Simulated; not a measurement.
# Cost against accuracy in the optics of Al2Pt, part 2 of 2

Aim: to see which settings the spectrum of Al2Pt depends on, and what each costs. The cell comes from an older database entry, whose edges can differ from later determinations, mostly by under a per cent.

DFT, PBE, plane-wave PAW, default files, scalar-relativistic, independent-particle optical response without local fields.

So far. Step 4 (Line width, 0.03 eV): The conductivity's main peak above 1 eV goes from 8.47 to 8.42 eV and the Drude plasma energy along the first axis stays at 7.95 eV, at 1.3 times the base run's time. Step 5 (Functional LDA): The conductivity's main peak above 1 eV goes from 8.47 to 8.42 eV and the Drude plasma energy along the first axis hardly moves (7.948 to 7.937 eV), at about the same cost.

The database entry behind the starting cell differs from later determinations by our own check (0.1 to 0.3 % short, probably kX units), so it need not match the best structure at ambient conditions.

**6. Carrier damping, 0.01 eV (continued)**

The Im ε has structure finer than the step of the table below, so its rows give means over 0.5 eV, whole bins alone (the curve runs from 0.3 to 20 eV). Peaks (eV: height): base run 0.90: 33.1, 4.00: 12.5; carrier damping, 0.01 eV 0.90: 31.4, 4.00: 12.4.

The runs together. Table of Im ε by photon energy; means over each step:

```csv
photon energy (eV),base run,"carrier damping, 0.01 eV"
1.0,28.3,26.8
1.5,9.44,9.04
2.0,3.85,3.68
2.5,2.53,2.44
3.0,3.48,3.43
3.5,8.86,8.83
4.0,12.3,12.3
4.5,10.9,10.8
5.0,6.14,6.13
5.5,4.36,4.36
6.0,3.59,3.58
6.5,3.70,3.69
7.0,3.63,3.62
7.5,3.97,3.97
8.0,4.91,4.91
8.5,6.23,6.23
9.0,3.62,3.62
9.5,3.00,2.99
10.0,3.05,3.05
10.5,2.62,2.62
11.0,2.40,2.40
11.5,1.99,1.99
12.0,1.67,1.67
12.5,1.47,1.47
13.0,1.36,1.36
13.5,1.24,1.24
14.0,1.06,1.06
14.5,0.831,0.831
15.0,0.837,0.837
15.5,0.855,0.855
16.0,0.772,0.772
16.5,0.774,0.774
17.0,0.740,0.740
17.5,0.744,0.744
18.0,0.725,0.725
18.5,0.648,0.648
19.0,0.715,0.715
19.5,0.696,0.696
```

The conductivity's main peak above 1 eV stays at 8.47 eV and the Drude plasma energy along the first axis stays at 7.95 eV, at about the same cost.

**7. All-electron LAPW**

An all-electron basis checks the pseudopotential approximation; it sums at mesh points, without interpolation.

This step: DFT, PBE, all-electron LAPW, scalar-relativistic, independent-particle optical response without local fields.

Input file input.yaml:

```yaml
crystal:
  lattice:
    - [0.0, 2.955, 2.955]
    - [2.955, 0.0, 2.955]
    - [2.955, 2.955, 0.0]
  atoms:
    - { symbol: Pt, position: [0.0, 0.0, 0.0] }
    - { symbol: Al, position: [0.75, 0.75, 0.75] }
    - { symbol: Al, position: [0.25, 0.25, 0.25] }
kpoints:
  mp_grid: { grid: [9, 9, 9] }
scf:
  occupations: { method: fermi_dirac, width: 0.1 }
hamiltonian:
  xc: pbe
  pseudopotentials: { kind: all_electron, lapw: {} }
output:
  optics:
    e_range: [0, 20]
    de: 0.05
    sigma: 0.15
    drude_damping: 0.03
    nscf_kmesh: { grid: [15, 15, 15] }
    bands: { spectra_wanted_up_to: 20 }
```

The run is started by

```
> dft run input.yaml --threads 2 --pin off --max-ram 5120MiB --backend cpu --events-out ev --progress --plain --runs-dir out
```

Numbers of over 12 decimals in the logs are rounded to 6 here.

The log of the run:

```text
[...]
Crystal: 3 atoms, lattice volume = 51.606 Å³
Basis set: ecut = 300.056823 eV, 609 PW (Γ), exchange–correlation at level 2
Bands: 39, of which v1, the nominal top of the filled ones, is band 32 counted from 1 (31 counted from 0)
[...]
k-points: 35 of 729
[...]
SCF 1 converged in 10 iterations: F = -514175.039388 eV  dr2 = 5.76e-13
[...]
SCF converged after 10 iterations
Free energy (F): -514175.039388 eV
[...]
Fermi energy:    14.256447 eV
[...]
(head of the table of spectra)
# intraband_term = drude
# n_periodic_directions = 3
[...]
# f_sum_interband_n_eff(xx yy zz) = 21.173349 21.173349 21.173349
# fermi_ev = 14.213665
# fermi_mp_grid = 15 15 15
# fermi_mp_shift = 0 0 0
# occupation_method = fermi_dirac
# smearing_width_ev = 1e-1
# intraband_participation_number = 779.563726 of 3375 mesh points
# intraband_mesh_spread = 0.718066
# drude_damping_ev = 3e-2
[...]
# drude_plasma_energy_ev(xx yy zz) = 8.059333 8.059333 8.059333
# intraband_mesh_error_estimate(xx yy zz lowest highest) = +0.047565 +0.047565 +0.047565 +0.047565 +0.047565
# f_sum_intraband_n_eff(xx yy zz) = 2.431006 2.431006 2.431006
# f_sum_n_eff(xx yy zz) = 23.604355 23.604355 23.604355 of n_electrons = 64.000000
# n_bands = 71
# n_bands_set_by = photon_energy
# valid_up_to_ev = 36.797669
```

The job ended after 60 s (2 threads of Intel Xeon Platinum 8259CL at 2.50GHz (Skylake/Cascade Lake), shared host; peak memory 0.69 GiB).

Read-outs, printed or worked out from the files:

* Drude plasma energy, first axis: 8.059 eV
* bands summed: 71
* spectra valid up to: 36.80 eV
* electrons in the f-sum: 23.60

The sum runs over mesh points 0.12 Å⁻¹ apart with no interpolation, so peaks are partly noise of the mesh, and the Drude plasma energy, a sum over the Fermi surface, isn't converged.

The Im ε has structure finer than the step of the table below, so its rows give means over 0.5 eV, whole bins alone (the curve runs from 0.3 to 20 eV). Peaks (eV: height): base run 0.90: 33.1, 4.00: 12.5; all-electron LAPW 0.85: 33.5, 4.00: 13.5.

The runs together. The Im ε by photon energy; means over each step:

```csv
photon energy (eV),base run,all-electron LAPW
1.0,28.3,27.1
1.5,9.44,9.92
2.0,3.85,3.99
2.5,2.53,2.53
3.0,3.48,3.42
3.5,8.86,8.87
4.0,12.3,12.4
4.5,10.9,10.9
5.0,6.14,6.26
5.5,4.36,4.16
6.0,3.59,3.75
6.5,3.70,3.38
7.0,3.63,3.91
7.5,3.97,3.92
8.0,4.91,4.94
8.5,6.23,6.19
9.0,3.62,3.75
9.5,3.00,2.89
10.0,3.05,3.09
10.5,2.62,2.55
11.0,2.40,2.46
11.5,1.99,2.00
12.0,1.67,1.62
12.5,1.47,1.52
13.0,1.36,1.31
13.5,1.24,1.27
14.0,1.06,1.06
14.5,0.831,0.825
15.0,0.837,0.820
15.5,0.855,0.872
16.0,0.772,0.764
16.5,0.774,0.785
17.0,0.740,0.725
17.5,0.744,0.762
18.0,0.725,0.730
18.5,0.648,0.633
19.0,0.715,0.741
19.5,0.696,0.675
```

The Drude plasma energy along the first axis goes from 7.95 to 8.06 eV, at 1.9 times the base run's time. Part of this change is the error of a sum at mesh points without interpolation, not the method.

**8. The ladder**

Times are for 2 threads of Intel Xeon Platinum 8259CL at 2.50GHz (Skylake/Cascade Lake), shared host. The series side by side:

```csv
no.,run,"Drude plasma energy, first axis (eV)",time,memory (GiB)
1,spectrum,7.948,31 s,1.1
2,functional r2SCAN,8.133,47 s,1.3
3,"line width, 0.03 eV",7.948,41 s,1.1
4,functional LDA,7.937,32 s,1.1
5,"carrier damping, 0.01 eV",7.948,37 s,1.1
6,all-electron LAPW (k not converged),8.059,60 s,0.69
```

**9. What came out**

```yaml
main_peak_of_the_optical_conductivity_above_1_ev_first_axis: 8.47 eV
drude_plasma_energy_first_axis: 7.95 eV
```

What this shows: The Drude plasma energy along the first axis moves most in “functional r2SCAN” (+2 %) and “all-electron LAPW” (+1 %, partly through the sum over k). It changes by under 1 % in “functional LDA”, “line width, 0.03 eV” and “carrier damping, 0.01 eV”. Along x the bare Drude plasma energy is 7.9 eV; Re ε first rises through zero at 2.85 eV, far lower, because interband transitions screen the carriers. Im ε is 2.9 there, so the loss peak at that energy is weak. Across the runs of step 8 the Drude plasma energy, first axis runs from 7.94 eV (functional LDA) to 8.13 eV (functional r2SCAN), while the wall time spans a factor of 1.9. In the base run ε includes the program's bounded estimate of what the bands above those summed add. The carriers' damping of 0.03 eV is typed, not computed; at 0.8 eV the carriers give 12 % of Im ε along the first axis; the rest comes from the sum over bands, which at low energy also holds close bands and the noise of the mesh. Spin-orbit coupling is left out although heavy atoms are present. The Fermi-Dirac width of 0.1 eV acts as an electron temperature of 1200 K in the carriers' term.

[Logs are printed without paths, hosts, clocks, repeated set-up lines and the standing remarks that a program may print on its own settings, such as how far it seeks lower states.]

[Hosts, paths, dates, database ids (printed as entryN), source tags and the programs' standing remarks are cut or masked in the printed files.]
